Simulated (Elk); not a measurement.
# SbAs (Stibarsen): what the settings do to the optical spectrum

How far do the settings move the optical read-outs of SbAs (Stibarsen)?

Calculated with Elk 11.2.3 (patched build); DFT, LDA, all-electron APW+lo, Dirac cores, scalar-relativistic bands, independent-particle optical response without local fields.

## Step 1: The structure

The structure is trigonal, space group R-3m (No. 166). The conventional cell has a = 4.025 Å, b = 4.025 Å, c = 10.837 Å, α = 90.00°, β = 90.00°, γ = 120.00°. Nearest to Sb lie 6 As at 2.94 Å. Nearest to As lie 6 Sb at 2.94 Å. Farther neighbours are not listed.

## Step 2: Ground state

First the ground state: is it a metal or has it a gap?

This step: DFT, LDA, all-electron APW+lo, Dirac cores, scalar-relativistic bands, ground state (Elk 11.2.3 (patched build)).

Input file elk.in:

```
tasks
  0
  120

xctype
  3

nempty
  14

lorbcnd
  .true.

rgkmax
  7.0

swidth
  0.0018375

maxscl
  100

epsengy
  1e-05

sppath
  './'

avec
  3.8035462573 2.1959784555 6.8263206708
  -3.8035462573 2.1959784555 6.8263206708
  0.0000000000 -4.3919569111 6.8263206708

atoms
  2
  'Sb.in'
  1
  0.5000000000 0.5000000000 0.5000000000   0.000 0.000 0.000
  'As.in'
  1
  0.0000000000 0.0000000000 0.0000000000   0.000 0.000 0.000

ngridk
  8 8 8

vkloff
  0.5000 0.5000 0.5000
```

Started as:

```sh
OMP_NUM_THREADS=2 elk
```

Numbers of over 12 decimals in the logs are rounded to 6 here.

The program printed:

```text
┌─────────────────────────┐
│ Elk code version 11.2.3 │
└─────────────────────────┘

All units are atomic (Hartree, Bohr, etc.)

┌─────────────────────────────────────────────────┐
│ Ground-state run starting from atomic densities │
└─────────────────────────────────────────────────┘

Lattice vectors :
   3.803546257       2.195978456       6.826320671
  -3.803546257       2.195978456       6.826320671
   0.000000000      -4.391956911       6.826320671

Reciprocal lattice vectors :
  0.8259640980      0.4768705943      0.3068117077
[...]
species : 1 (Sb)
   atom 1                    :    48.89827611     (  0.7888479535E-03)
  species : 2 (As)
   atom 1                    :    31.36136114     (  0.1385300350E-03)
 total in muffin-tins        :    80.25963725
 total calculated charge     :    83.99883852
 total charge                :    84.00000000
 error                       :   0.1161483358E-02

┌──────────────────────────────┐
│ Self-consistent loop stopped │
└──────────────────────────────┘

Warning : core states of species 1 leak from the muffin-tin :   0.7888479535E-03

Warning : core states of species 2 leak from the muffin-tin :   0.1385300350E-03

Wrote STATE.OUT
[key lines of the parts left out:]
total energy                :     -8736.2375551939
```

Wall time 13 s (2 threads of Arm Neoverse V2, shared host); peak memory 0.07 GiB.

Numbers from this step:

```
total energy           : -8736 Ha
Fermi energy           : 6.078 eV
DOS at the Fermi level : 0.8861 states/eV/cell
```

There are states at the Fermi level within the smearing, so the occupations stay smeared and the carriers get a Drude term.

## Step 3: Independent particles

The spectrum is a sum over vertical transitions between filled and empty bands at the fixed density, so many empty bands are needed.

This step: DFT, LDA, all-electron APW+lo, Dirac cores, scalar-relativistic bands, independent-particle optical response without local fields (Elk 11.2.3 (patched build)).

Edit elk.in of step 2 so:

```diff
@@ -1,4 +1,10 @@
 tasks
-  0
-  120
+  121
+
+optcomp
+  1 1
+  3 3
+
+intraband
+  .true.
 
@@ -17,9 +23,7 @@
 swidth
-  0.0018375
+  0.0110248
 
-maxscl
-  100
-
-epsengy
-  1e-05
+wplot
+  400 100 0
+  0.0 0.73499
```

Started as:

```sh
OMP_NUM_THREADS=2 elk
```

The program printed:

```text
┌─────────────────────────────────┐
│ Elk code version 11.2.3 started │
└─────────────────────────────────┘

┌────────────────────┐
│ Current task : 121 │
└────────────────────┘

Info(findsymcrys): atomic basis shift (lattice) :
  0.5000000000      0.5000000000      0.5000000000
See GEOMETRY.OUT for new atomic positions

Info(dielectric):
 dielectric tensor written to EPSILON_ij.OUT
 optical conductivity written to SIGMA_ij.OUT
 plasma frequency written to PLASMA_ij.OUT
 for components
  i = 1, j = 1
  i = 3, j = 3

┌──────────────────┐
│ Elk code stopped │
└──────────────────┘
```

The job ended after 3 s (2 threads; peak memory 0.03 GiB).

Read-outs, printed or worked out from the files:

| Property | Result |
| --- | --- |
| Drude plasma energy, first axis | 7.776 eV |

Sum at mesh points, not converged in k. Im ε against photon energy; read off at these points:

| photon energy (eV) | E ∥ x | E ∥ z |
| --- | --- | --- |
| 0.5 | 299 | 365 |
| 1.0 | 99.5 | 89.7 |
| 1.5 | 30.6 | 33.7 |
| 2.0 | 13.2 | 15.7 |
| 2.5 | 6.80 | 8.00 |
| 3.0 | 3.92 | 4.46 |
| 3.5 | 2.67 | 2.78 |
| 4.0 | 2.24 | 2.03 |
| 4.5 | 1.85 | 1.68 |
| 5.0 | 2.05 | 1.66 |
| 5.5 | 3.56 | 2.35 |
| 6.0 | 6.81 | 3.33 |
| 6.5 | 7.02 | 4.63 |
| 7.0 | 4.32 | 4.17 |
| 7.5 | 4.02 | 3.74 |
| 8.0 | 2.85 | 2.37 |
| 8.5 | 2.28 | 1.73 |
| 9.0 | 1.97 | 1.62 |
| 9.5 | 1.52 | 1.28 |
| 10.0 | 1.29 | 0.963 |
| 10.5 | 1.19 | 0.993 |
| 11.0 | 0.970 | 0.841 |
| 11.5 | 0.819 | 0.687 |
| 12.0 | 0.738 | 0.664 |
| 12.5 | 0.647 | 0.570 |
| 13.0 | 0.605 | 0.539 |
| 13.5 | 0.542 | 0.436 |
| 14.0 | 0.468 | 0.385 |
| 14.5 | 0.402 | 0.348 |
| 15.0 | 0.390 | 0.341 |
| 15.5 | 0.336 | 0.335 |
| 16.0 | 0.316 | 0.299 |
| 16.5 | 0.317 | 0.282 |
| 17.0 | 0.242 | 0.218 |
| 17.5 | 0.197 | 0.176 |
| 18.0 | 0.163 | 0.143 |
| 18.5 | 0.149 | 0.145 |
| 19.0 | 0.146 | 0.143 |
| 19.5 | 0.127 | 0.137 |

## Step 4: Broadening, 0.5 eV

In Elk the same width broadens the lines, damps the carriers and smears the Fermi surface, so the Drude weight can move with it.

Edit elk.in of step 3 so:

```diff
@@ -23,3 +23,3 @@
 swidth
-  0.0110248
+  0.0183747
```

Started as:

```sh
OMP_NUM_THREADS=2 elk
```

The program printed:

```text
┌─────────────────────────────────┐
│ Elk code version 11.2.3 started │
└─────────────────────────────────┘

┌────────────────────┐
│ Current task : 121 │
└────────────────────┘

Info(findsymcrys): atomic basis shift (lattice) :
  0.5000000000      0.5000000000      0.5000000000
See GEOMETRY.OUT for new atomic positions

Info(dielectric):
 dielectric tensor written to EPSILON_ij.OUT
 optical conductivity written to SIGMA_ij.OUT
 plasma frequency written to PLASMA_ij.OUT
 for components
  i = 1, j = 1
  i = 3, j = 3

┌──────────────────┐
│ Elk code stopped │
└──────────────────┘
```

Elapsed: 3 s, on 2 threads; peak memory 0.03 GiB; 6.3 s of CPU time.

Read-outs, printed or worked out from the files:

| Item | Value |
| --- | --- |
| Drude plasma energy, first axis | 8.392 eV |

The runs together, line E ∥ x. Table of Im ε, E ∥ x by photon energy; read off at these points:

| photon energy (eV) | base run | broadening, 0.5 eV |
| --- | --- | --- |
| 1 | 99.5 | 103 |
| 2 | 13.2 | 18.6 |
| 3 | 3.92 | 5.96 |
| 4 | 2.24 | 3.14 |
| 5 | 2.05 | 2.83 |
| 6 | 6.81 | 5.98 |
| 7 | 4.32 | 4.58 |
| 8 | 2.85 | 3.00 |
| 9 | 1.97 | 2.03 |
| 10 | 1.29 | 1.40 |
| 11 | 0.970 | 1.05 |
| 12 | 0.738 | 0.794 |
| 13 | 0.605 | 0.642 |
| 14 | 0.468 | 0.506 |
| 15 | 0.390 | 0.414 |
| 16 | 0.316 | 0.344 |
| 17 | 0.242 | 0.269 |
| 18 | 0.163 | 0.191 |
| 19 | 0.146 | 0.162 |

The Drude plasma energy along the first axis goes from 7.78 to 8.39 eV, at about the same cost with the bands' step included (this step alone took 3 s, against 3 s).

## Step 5: Results

```json
{
  "Drude plasma energy, first axis": "7.78 eV"
}
```

The Drude plasma energy along the first axis moves in “broadening, 0.5 eV” (+8 %). Along x the bare Drude plasma energy is 7.8 eV; Re ε first rises through zero at 5.23 eV, far lower, because interband transitions screen the carriers. Im ε is 2.5 there, so the loss peak at that energy is weak. The carriers' damping of 0.3 eV is typed, not computed; at 0.8 eV the carriers give 19 % of Im ε along the first axis; the rest comes from the sum over bands, which at low energy also holds close bands and the noise of the mesh. Spin-orbit coupling is left out although heavy atoms are present. In the base run the sum runs over mesh points 0.24 Å⁻¹ apart with no interpolation, so peaks are partly noise of the mesh, and the Drude plasma energy, a sum over the Fermi surface, isn't converged. Besides steps told in other documents, this task had 2 runs with a known fault of program or setting; those not told in a step above aren't shown.

[Machine, clock and banner lines and Python warnings are left out of the logs.]

[Logs are printed without paths, hosts, clocks, repeated set-up lines and the standing remarks that a program may print on its own settings, such as how far it seeks lower states.]

[Hosts, paths, dates, database ids (printed as entryN), source tags and the programs' standing remarks are cut or masked in the printed files.]
